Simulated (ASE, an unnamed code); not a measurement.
## Convergence of a linear-scaling basis for AlH18C6N2Cl3 (Pnma) (120 atoms)

Wanted: errors and times of a linear-scaling basis for AlH18C6N2Cl3 (Pnma) (120 atoms). A setting counts as converged where the r.m.s. difference of forces stays under 1 % of the r.m.s. force.

Main program and level: unnamed code; Kohn-Sham DFT, PBE+D4, PAW (set soft_2), plane waves.

**1. Set-up**

The cell holds 120 atoms: 4 Al, 72 H, 24 C, 8 N and 12 Cl. Its edges and angles: a = 9.645 Å, b = 9.994 Å, c = 12.918 Å, α = 90.0°, β = 90.0°, γ = 90.0°. It derives from AlH18C6N2Cl3 (Pnma), repeated 1×1×1. AlH18C6N2Cl3, space group Pnma, structure from the Crystallography Open Database, 1 x 1 x 1 conventional cells; every coordinate displaced by a Gaussian of 0.02 Å; bonds to H set to neutron lengths (C-H 1.089, N-H 1.015, O-H 0.983, B-H 1.19 Å) where the listed ones are shorter.

Before any run, some limits are plain. The Brillouin zone is sampled at Γ only, in a cell whose shortest periodic width is 10 Å.

**2. Plane-wave single point**

The first run uses the default basis; a harder plane-wave run follows as the reference for the support functions.

input.yaml reads:

```yaml
crystal:
  lattice:
    - [9.645, 0.0, 0.0]
    - [0.0, 9.994, 0.0]
    - [0.0, 0.0, 12.918]
  atoms:
    - { symbol: Al, position: [0.20597, 0.25125, 0.02288] }
    - { symbol: Al, position: [0.29414, 0.75525, 0.52371] }
    - { symbol: Al, position: [0.79195, 0.75036, 0.97741] }
    - { symbol: Al, position: [0.7058, 0.25017, 0.47439] }
    - { symbol: H, position: [0.98695, 0.24905, 0.28997] }
    - { symbol: H, position: [0.50946, 0.75348, 0.78759] }
    - { symbol: H, position: [0.01173, 0.7516, 0.71005] }
    - { symbol: H, position: [0.48499, 0.24742, 0.20947] }
    - { symbol: H, position: [0.14176, 0.16149, 0.25369] }
    - { symbol: H, position: [0.35757, 0.83756, 0.75617] }
    - { symbol: H, position: [0.85338, 0.66351, 0.74856] }
    - { symbol: H, position: [0.63975, 0.33855, 0.24532] }
    - { symbol: H, position: [0.86079, 0.83591, 0.74968] }
    - { symbol: H, position: [0.64056, 0.16256, 0.25142] }
    - { symbol: H, position: [0.13984, 0.34005, 0.25678] }
    - { symbol: H, position: [0.36122, 0.66136, 0.75072] }
    - { symbol: H, position: [0.00089, 0.03711, 0.12486] }
    - { symbol: H, position: [0.4996, 0.96447, 0.62731] }
    - { symbol: H, position: [0.00551, 0.53774, 0.8746] }
    - { symbol: H, position: [0.50313, 0.46178, 0.37245] }
    - { symbol: H, position: [0.0036, 0.96158, 0.87699] }
    - { symbol: H, position: [0.49658, 0.03691, 0.37273] }
    - { symbol: H, position: [0.00073, 0.46485, 0.12568] }
    - { symbol: H, position: [0.49711, 0.53729, 0.62718] }
    - { symbol: H, position: [0.89975, 0.13026, 0.0365] }
    - { symbol: H, position: [0.6042, 0.86768, 0.53728] }
    - { symbol: H, position: [0.105, 0.63339, 0.96356] }
    - { symbol: H, position: [0.39641, 0.36725, 0.46525] }
    - { symbol: H, position: [0.10441, 0.86678, 0.9617] }
    - { symbol: H, position: [0.39613, 0.12756, 0.46118] }
    - { symbol: H, position: [0.89587, 0.37002, 0.0387] }
    - { symbol: H, position: [0.6008, 0.63363, 0.53849] }
    - { symbol: H, position: [0.85062, 0.13214, 0.16928] }
    - { symbol: H, position: [0.64505, 0.86404, 0.66814] }
    - { symbol: H, position: [0.14257, 0.63293, 0.83064] }
    - { symbol: H, position: [0.3539, 0.36361, 0.33182] }
    - { symbol: H, position: [0.14388, 0.86535, 0.83423] }
    - { symbol: H, position: [0.3571, 0.13368, 0.33221] }
    - { symbol: H, position: [0.85753, 0.36886, 0.16917] }
    - { symbol: H, position: [0.64249, 0.63158, 0.66761] }
    - { symbol: H, position: [0.60269, 0.24935, 0.91332] }
    - { symbol: H, position: [0.90002, 0.74952, 0.41347] }
    - { symbol: H, position: [0.39884, 0.74872, 0.08949] }
    - { symbol: H, position: [0.09894, 0.25282, 0.58826] }
    - { symbol: H, position: [0.52173, 0.16104, 0.01357] }
    - { symbol: H, position: [0.98098, 0.83868, 0.51647] }
    - { symbol: H, position: [0.47864, 0.65602, 0.98563] }
    - { symbol: H, position: [0.02351, 0.33996, 0.48698] }
    - { symbol: H, position: [0.47802, 0.83725, 0.98714] }
    - { symbol: H, position: [0.02228, 0.16033, 0.48349] }
    - { symbol: H, position: [0.52435, 0.34299, 0.01509] }
    - { symbol: H, position: [0.97656, 0.65716, 0.51404] }
    - { symbol: H, position: [0.37613, 0.45883, 0.89598] }
    - { symbol: H, position: [0.12044, 0.54296, 0.39295] }
    - { symbol: H, position: [0.61978, 0.96065, 0.10718] }
    - { symbol: H, position: [0.87731, 0.04203, 0.60473] }
    - { symbol: H, position: [0.62524, 0.54204, 0.10754] }
    - { symbol: H, position: [0.87549, 0.45968, 0.60517] }
    - { symbol: H, position: [0.37673, 0.03909, 0.89472] }
    - { symbol: H, position: [0.12669, 0.96239, 0.3913] }
    - { symbol: H, position: [0.45738, 0.3658, 0.78981] }
    - { symbol: H, position: [0.04285, 0.63235, 0.28992] }
    - { symbol: H, position: [0.53971, 0.86771, 0.20943] }
    - { symbol: H, position: [0.9588, 0.13269, 0.70863] }
    - { symbol: H, position: [0.54333, 0.63561, 0.2102] }
    - { symbol: H, position: [0.96078, 0.36492, 0.70667] }
    - { symbol: H, position: [0.45389, 0.13451, 0.79186] }
    - { symbol: H, position: [0.04217, 0.87108, 0.28986] }
    - { symbol: H, position: [0.27927, 0.36523, 0.80441] }
    - { symbol: H, position: [0.22675, 0.63676, 0.30248] }
    - { symbol: H, position: [0.72285, 0.86656, 0.19795] }
    - { symbol: H, position: [0.77351, 0.1327, 0.69725] }
    - { symbol: H, position: [0.71975, 0.63305, 0.19853] }
    - { symbol: H, position: [0.77648, 0.36739, 0.69812] }
    - { symbol: H, position: [0.27713, 0.134, 0.80419] }
    - { symbol: H, position: [0.22578, 0.86502, 0.30416] }
    - { symbol: C, position: [0.94707, 0.12975, 0.11329] }
    - { symbol: C, position: [0.55561, 0.8705, 0.61122] }
    [... 36 atom lines left out ...]
    - { symbol: Cl, position: [0.71863, 0.93696, 0.91097] }
    - { symbol: Cl, position: [0.78191, 0.06244, 0.41119] }
    - { symbol: Cl, position: [0.71872, 0.56331, 0.9061] }
    - { symbol: Cl, position: [0.77791, 0.43634, 0.41055] }
    - { symbol: Cl, position: [0.28117, 0.06349, 0.08823] }
    - { symbol: Cl, position: [0.21929, 0.93397, 0.5901] }
kpoints:
  mp_grid: { grid: [1, 1, 1] }
hamiltonian:
  xc: pbe
  dispersion: d4
scf:
  occupations: { method: fermi_dirac, width: 0.025 }
output:
  forces: true
  stress: true
  populations: true
  dos:
    method: { smearing: { sigma: 0.08 } }
    de: 0.1
    projected: { site_lists: { Al: [Al], C: [C], Cl: [Cl], H: [H], "N": ["N"] } }
  eigenvalues: true
  write_density: true
  write_potential: true
  volumetric_format: npy
```

On the command line:

```console
> dft run input.yaml --threads 4 --pin off --max-ram 8192MiB --backend cpu --events-out ev --progress --plain --runs-dir out
```

Numbers of over 12 decimals in the logs are rounded to 6 here.

The program printed:

```text
Engine: dft, aarch64-unknown-linux-gnu
Pseudopotentials: kind: paw
Pseudopotential: Al, paw, valence charge 3, recommended cutoff 420 eV (normal), Al.paw
Pseudopotential: H, paw, valence charge 1, recommended cutoff 420 eV (normal), H.paw
Pseudopotential: C, paw, valence charge 4, recommended cutoff 420 eV (normal), C.paw
Pseudopotential: N, paw, valence charge 5, recommended cutoff 420 eV (normal), N.paw
Pseudopotential: Cl, paw, valence charge 7, recommended cutoff 420 eV (normal), Cl.paw
[... 5 lines on functional and potentials left out ...]
Crystal: 120 atoms, lattice volume = 1245.194 Å³
Basis set: ecut = 420 eV, 24319 PW (Γ), exchange–correlation on 144×144×180 points (8 copies of the dense FFT grid, shifted against one another)
Bands: 272, of which v1, the nominal top of the filled ones, is band 152 counted from 1 (151 counted from 0)
Symmetry: 1 space group operations
Space group: P1 (ITA 1), of the structure as read, at distance tolerance 1.1e-4 Å
k-points: 1
[... 11 lines on functional and potentials left out ...]
Initial density: superposition of atomic densities (neutral atoms: chi_scale 0, normalization atom), corrected by the library's trained network
Initial wavefunctions: pseudopotential atomic-orbital guess
Functional: x = pbe(κ = 0.804, μ = 0.219515), c = pbe(β = 0.066725)
SCF iter   1: F=—  HF=-25391.451553 eV  |F-HF|=—  |Δ(HF+E_count)|=         —  Δρ=4.24e-3  dr2=2.77e-1  ethr=1.77e-3  ⟨swp⟩=6.0  Hψ=1275  notcnv=0  defer=67
preconditioner: auto → Resta (q_TF=auto, 2.157 Å⁻¹)  ε∞=2.5  [insulator: Δε(μ)=5.971 eV  Ē_g=15.075 eV  σ=0.025 eV  W_gap=1.00  n_scr=224 (ndim 8)  ℏωp=18.3 eV  f_vac=0.113  D(μ)=0.00/eV (n_scr^D=0)  ε∞_Penn≈2.5]
SCF iter   2: F=—  HF=-25391.389173 eV  |F-HF|=—  |Δ(HF+E_count)|=   6.24e-2  Δρ=1.78e-3  dr2=4.63e-2  ethr=9.12e-5  ⟨swp⟩=3.0  Hψ=469  notcnv=0  defer=116
SCF iter   3: F=—  HF=-25391.387685 eV  |F-HF|=—  |Δ(HF+E_count)|=   1.49e-3  Δρ=5.68e-4  dr2=5.83e-3  ethr=1.52e-5  ⟨swp⟩=2.0  Hψ=268  notcnv=0  defer=116
SCF iter   4: F=—  HF=-25391.388252 eV  |F-HF|=—  |Δ(HF+E_count)|=   5.68e-4  Δρ=1.93e-4  dr2=5.40e-4  ethr=1.92e-6  ⟨swp⟩=2.0  Hψ=312  notcnv=0  defer=116
SCF iter   5: F=—  HF=-25391.388404 eV  |F-HF|=—  |Δ(HF+E_count)|=   1.52e-4  Δρ=1.04e-4  dr2=1.41e-4  ethr=1.78e-7  ⟨swp⟩=2.0  Hψ=308  notcnv=0  defer=116
SCF iter   6: F=—  HF=-25391.388385 eV  |F-HF|=—  |Δ(HF+E_count)|=   1.89e-5  Δρ=2.79e-5  dr2=8.91e-6  ethr=4.63e-8  ⟨swp⟩=2.0  Hψ=308  notcnv=0  defer=116
SCF iter   7: F=—  HF=-25391.389255 eV  |F-HF|=—  |Δ(HF+E_count)|=   8.70e-4  Δρ=6.96e-6  dr2=6.23e-7  ethr=2.93e-9  ⟨swp⟩=2.0  Hψ=424  notcnv=0  defer=116
SCF iter   8: F=-25391.389256 eV  HF=-25391.389256 eV  |F-HF|=8.87e-9  |Δ(HF+E_count)|=   8.81e-7  Δρ=2.75e-6  dr2=9.71e-8  ethr=3.29e-11  ⟨swp⟩=20.0  Hψ=2388  notcnv=0
SCF 1 converged in 8 iterations: F = -25391.389256 eV  dr2 = 9.71e-8
  greatest PAW one-centre occupation: 0.909 electrons in one spin orbital (limit 2), on the Cl atom at site 119 (counted from 0), in its partial waves of l = 0
SCF converged after 8 iterations
Free energy (F): -25391.389256 eV
Harris-Foulkes:  -25391.389256 eV  (|F-HF|=8.87e-9)
Internal energy: -25391.389256 eV  (E = F + TS)
E sigma→0 (E₀):  -25391.389256 eV
Fermi energy:    2.375507 eV
--- Per-component energies (eV) ---
  E_band       = -1836.499407
  E_kinetic    = 6305.497051
  E_local      = -15608.020793  (includes V_loc(G=0)·N_el)
  E_nonlocal   = 1519.850517
  E_hartree    = 5382.748904
  E_xc         = -3740.385906
  E_vxc        = -4471.919279  (∫ρ·V_xc dr)
  E_paw        = -13227.207258  (= ΣΔE_a)
  E_vpaw       = -347.303042  (= ΣTr[D̂ρ^β])
  E_aug_tail   = -0.100180  (compensation charges beyond the density's cutoff)
  E_ewald      = -6015.841240
  E_disp       = -7.930350  (pairwise vdW)
  E_smearing   = -0.000000  (= −TS)
  E_closure    = 0.000000  (closes the sum)
  Σ components = -25391.389256   (vs F -25391.389256, Δ=0.00e0)
--- Forces (eV/Å), atoms counted from 1 ---
  atom   1  Al    -0.03303694     0.10718620     0.12203218
  atom   2  Al     0.21211282    -1.17557469    -0.16854158
  atom   3  Al     0.31463829    -0.09481471    -0.04150796
  atom   4  Al    -0.16199721    -0.16724168     0.50198234
  atom   5  H      0.51153992    -0.06929872    -0.17505071
  atom   6  H      1.11999793    -0.25454325     0.89075144
  atom   7  H      0.19276243    -0.25666718    -0.30124650
  atom   8  H      0.75070719     0.03183616     0.39334256
  atom   9  H      0.30269262    -0.37003113     0.06053348
  atom  10  H      0.25475401    -0.58604036    -0.26131816
  atom  11  H      0.25136227    -0.35635874    -0.04142586
  atom  12  H      0.38793812     0.66986050    -0.07727559
  atom  13  H     -0.45172121     0.82402804    -0.36971553
  atom  14  H      0.59713367    -0.82436471    -0.37043216
[...]
atom 119  Cl     0.03936020    -0.17260969     0.13742431
  atom 120  Cl    -0.31182333     0.91754165     0.38100416
  max |Σ_I F_I| component: 7.12e-5 eV/Å
--- Stress (GPa, compression-positive) ---
        1.028994       0.056867       0.240052
        0.056868       0.876150      -0.272560
        0.240052      -0.272560       1.730368
  P = ⅓ Tr σ = 1.2118 GPa (12.118 kbar)
--- Band table (eV) ---
  k-point 0: bands = ["-17.9074", "-17.7571", "-17.7445", "-17.6262", [... 256 levels ...], "11.2986", "11.3358", "11.3936", "11.4509", "11.4647", "11.4713", "11.5292", "11.6347", "11.7071", "11.7239", "11.7589", "11.8368"]
--- Löwdin populations: 120 sites ---
  site symbol       q [e]
     0     Al      2.0908
     1     Al      2.0879
     2     Al      2.0931
[...]
119     Cl      7.3782
  spilling = 0.010778 (of n_electrons = 304.000000)
```

The job ended after 13 s (4 threads of Arm Neoverse V2, shared host; peak memory 1.4 GiB; 50 s of CPU time).

The run gave:

- free energy: -25391.3893 eV
- free energy per atom: -211.5949 eV/atom
- SCF cycles: 8
- pressure: 1.212 GPa
- r.m.s. force component: 0.7573 eV/Å
- longest force: 3.315 eV/Å
- Fermi energy: 2.376 eV
- gap (highest filled to lowest empty level): 5.991 eV
- spilling of the projection: 0.01078

The r.m.s. force component of 0.76 eV/Å sets the scale for the differences below.

**3. Plane waves at 750 eV (750 eV)**

The grid of the support functions holds more waves than the default cutoff, so they are judged against a harder plane-wave run.

input.yaml, the sections that differ from step 2:

```yaml
output:
  forces: true
  eigenvalues: true
basis:
  ecutwfc: "750 eV"
# crystal, kpoints, hamiltonian, scf: as in step 2
```

The program printed:

```text
[...]
Crystal: 120 atoms, lattice volume = 1245.194 Å³
Basis set: ecut = 750 eV, 58119 PW (Γ), exchange–correlation on 180×180×240 points (8 copies of the dense FFT grid, shifted against one another)
Bands: 272, of which v1, the nominal top of the filled ones, is band 152 counted from 1 (151 counted from 0)
Symmetry: 1 space group operations
[...]
k-points: 1
[...]
SCF iter   1: F=—  HF=-25391.777677 eV  |F-HF|=—  |Δ(HF+E_count)|=         —  Δρ=4.32e-3  dr2=2.76e-1  ethr=1.77e-3  ⟨swp⟩=6.0  Hψ=1277  notcnv=0  defer=66
[...]
SCF iter   3: F=—  HF=-25391.716840 eV  |F-HF|=—  |Δ(HF+E_count)|=   1.06e-3  Δρ=5.84e-4  dr2=5.86e-3  ethr=1.53e-5  ⟨swp⟩=2.0  Hψ=268  notcnv=0  defer=20
automatic band count: iteration 3 solves 176 bands in place of 272: the levels show a gap, and the empty bands left out lie too high to hold charge; the band table lists the bands solved (type scf.n_extra_bands for more)
SCF iter   4: F=—  HF=-25391.717457 eV  |F-HF|=—  |Δ(HF+E_count)|=   6.17e-4  Δρ=1.95e-4  dr2=5.50e-4  ethr=1.93e-6  ⟨swp⟩=2.0  Hψ=312  notcnv=0  defer=20
[...]
SCF iter   9: F=-25391.717714 eV  HF=-25391.717714 eV  |F-HF|=1.13e-9  |Δ(HF+E_count)|=   2.72e-8  Δρ=1.13e-6  dr2=1.52e-8  ethr=3.29e-11  ⟨swp⟩=4.0  Hψ=636  notcnv=0
SCF 1 converged in 9 iterations: F = -25391.717714 eV  dr2 = 1.52e-8
[...]
SCF converged after 9 iterations
Free energy (F): -25391.717714 eV
[...]
Internal energy: -25391.717714 eV  (E = F + TS)
E sigma→0 (E₀):  -25391.717714 eV
Fermi energy:    2.374930 eV
[...]
Σ components = -25391.717714   (vs F -25391.717714, Δ=0.00e0)
--- Forces (eV/Å), atoms counted from 1 ---
  atom   1  Al    -0.03291384     0.10718508     0.12207517
  atom   2  Al     0.21206213    -1.17527792    -0.16841317
  atom   3  Al     0.31430262    -0.09484868    -0.04141261
  atom   4  Al    -0.16213175    -0.16721522     0.50163434
[...]
atom 120  Cl    -0.31150534     0.91699727     0.38061268
  max |Σ_I F_I| component: 3.06e-5 eV/Å
--- Band table (eV) ---
[...]
```

It took 15 s on 4 threads; peak memory 2.7 GiB.

Forces differ from the reference by 4.9 meV/Å r.m.s., 0.65 % of their size, within a tolerance of 1 %; the energy by -2.7 meV/atom.

**4. Support functions medium**

The cell is solved in localised support functions. Besides, the program derives a nominal cutoff of 420 eV for this run, against the reference's 750.

This step: Kohn-Sham DFT, PBE+D4, PAW (set soft_2), localised support functions (medium) (unnamed code).

input.yaml, the sections that differ from step 3:

```yaml
scf:
  occupations: { method: fermi_dirac, width: 0.025 }
  eigensolver: { kind: { support_functions: { accuracy: medium } } }
  max_iter: 150
# crystal, kpoints, hamiltonian, output: as in step 3
# basis: removed
```

The program printed:

```text
Warning: scf.eigensolver.kind.support_functions: disabling space-group detection — the functions' gradient is summed over unrotated k-points, so no spatial operation reduces the k-mesh or symmetrises the density; time reversal is kept, so that k and −k are solved as one point where they differ and the mesh holds both, and exact exchange and, on two spinor components, a DFT+U term hold to it where the run has them: [...]
settings of this run that can trade accuracy for cost: scf.eigensolver.kind.support_functions [...]
[...]
Crystal: 120 atoms, lattice volume = 1245.194 Å³
Basis set: ecut = 420 eV, 24319 PW (Γ), exchange–correlation on 144×144×180 points (8 copies of the dense FFT grid, shifted against one another)
Bands: 183, of which v1, the nominal top of the filled ones, is band 152 counted from 1 (151 counted from 0)
Symmetry: 1 space group operations
k-points: 1
[...]
SCF iter   1: F=—  HF=-25421.588425 eV  |F-HF|=—  |Δ(HF+E_count)|=         —  Δρ=1.06e-1  dr2=1.47e2  ethr=1.00e-1
[...]
SCF iter  10: F=—  HF=-25391.732819 eV  |F-HF|=—  |Δ(HF+E_count)|=   1.83e-3  Δρ=2.61e-5  dr2=2.93e-5  ethr=3.68e-8  κ⁻¹=8.7e-7(r=6)
SCF iter  11: F=-25391.734220 eV  HF=-25391.734219 eV  |F-HF|=1.30e-6  |Δ(HF+E_count)|=   1.40e-3  Δρ=8.67e-6  dr2=1.64e-6  ethr=9.65e-9
SCF 1 converged in 11 iterations: F = -25391.751230 eV  dr2 = 1.64e-6
[...]
SCF converged after 11 iterations
Stability not checked: this state was not tested for a lower state beside it, because the mixer in use, unlike msr1, does not test its closes by its own steps (another_mixer; see scf.mixing.algorithm and scf.lower_state_search)
Free energy (F): -25391.751230 eV
[...]
Internal energy: -25391.751230 eV  (E = F + TS)
E sigma→0 (E₀):  -25391.751230 eV
Fermi energy:    2.375119 eV
[...]
Σ components = -25391.751230   (vs F -25391.751230, Δ=0.00e0)
--- Forces (eV/Å), atoms counted from 1 ---
  atom   1  Al    -0.03288890     0.10704835     0.12239251
  atom   2  Al     0.21186999    -1.17488540    -0.16816820
  atom   3  Al     0.31437038    -0.09496522    -0.04134791
  atom   4  Al    -0.16219990    -0.16722662     0.50175925
[...]
atom 120  Cl    -0.31148250     0.91661059     0.38030668
  max |Σ_I F_I| component: 2.10e-3 eV/Å
--- Band table (eV) ---
[...]
```

The job ended after 48 s (4 threads; peak memory 2.4 GiB).

The program notes that the band table was not solved further than the SCF left it and it switched symmetry off.

Keys that differ from the reference: basis.ecutwfc removed, support_functions.accuracy = "medium" and scf.max_iter = 150.

Forces differ from the reference by 0.73 meV/Å r.m.s., 0.097 % of their size, well within a tolerance of 1 %; the energy by -0.28 meV/atom. It took 3.3 times the reference's time (shared host, so rough).

**5. Support functions low**

With localised support functions most steps grow linearly with size, though the diagonalisation grows faster unless the density matrix is cut; this run measures error and cost at this size. Besides, the program derives a nominal cutoff of 420 eV for this run, against the reference's 750.

This step: Kohn-Sham DFT, PBE+D4, PAW (set soft_2), localised support functions (low) (unnamed code).

input.yaml, the sections that differ from step 4:

```yaml
scf:
  occupations: { method: fermi_dirac, width: 0.025 }
  eigensolver: { kind: { support_functions: { accuracy: low } } }
  max_iter: 150
# crystal, kpoints, hamiltonian, output: as in step 4
```

The program printed:

```text
[...]
Crystal: 120 atoms, lattice volume = 1245.194 Å³
Basis set: ecut = 420 eV, 24319 PW (Γ), exchange–correlation on 144×144×180 points (8 copies of the dense FFT grid, shifted against one another)
Bands: 183, of which v1, the nominal top of the filled ones, is band 152 counted from 1 (151 counted from 0)
Symmetry: 1 space group operations
k-points: 1
[...]
SCF iter   1: F=—  HF=-25421.588425 eV  |F-HF|=—  |Δ(HF+E_count)|=         —  Δρ=1.06e-1  dr2=1.47e2  ethr=1.00e-1
[...]
SCF iter  10: F=—  HF=-25391.732819 eV  |F-HF|=—  |Δ(HF+E_count)|=   1.83e-3  Δρ=2.61e-5  dr2=2.93e-5  ethr=3.68e-8  κ⁻¹=8.7e-7(r=6)
SCF iter  11: F=-25391.734220 eV  HF=-25391.734219 eV  |F-HF|=1.30e-6  |Δ(HF+E_count)|=   1.40e-3  Δρ=8.67e-6  dr2=1.64e-6  ethr=9.65e-9
SCF 1 converged in 11 iterations: F = -25391.751230 eV  dr2 = 1.64e-6
[...]
SCF converged after 11 iterations
[...]
Free energy (F): -25391.751230 eV
[...]
Internal energy: -25391.751230 eV  (E = F + TS)
E sigma→0 (E₀):  -25391.751230 eV
Fermi energy:    2.375119 eV
[...]
Σ components = -25391.751230   (vs F -25391.751230, Δ=0.00e0)
--- Forces (eV/Å), atoms counted from 1 ---
  atom   1  Al    -0.03288890     0.10704835     0.12239251
  atom   2  Al     0.21186999    -1.17488540    -0.16816820
  atom   3  Al     0.31437038    -0.09496522    -0.04134791
  atom   4  Al    -0.16219990    -0.16722662     0.50175925
[...]
atom 120  Cl    -0.31148250     0.91661059     0.38030668
  max |Σ_I F_I| component: 2.10e-3 eV/Å
--- Band table (eV) ---
[...]
```

Elapsed: 47 s, on 4 threads; peak memory 2.4 GiB; 3 min of CPU time.

Keys that differ from the reference: basis.ecutwfc removed, support_functions.accuracy = "low" and scf.max_iter = 150.

Forces differ from the reference by 0.73 meV/Å r.m.s., 0.097 % of their size, well within a tolerance of 1 %; the energy by -0.28 meV/atom. It took 3.2 times the reference's time (shared host, so rough).

[end of part 1 of 3]

[Logs are printed without paths, hosts, clocks, repeated set-up lines and the standing remarks that a program may print on its own settings, such as how far it seeks lower states.]

[Hosts, paths, dates, database ids (printed as entryN), source tags and the programs' standing remarks are cut or masked in the printed files.]
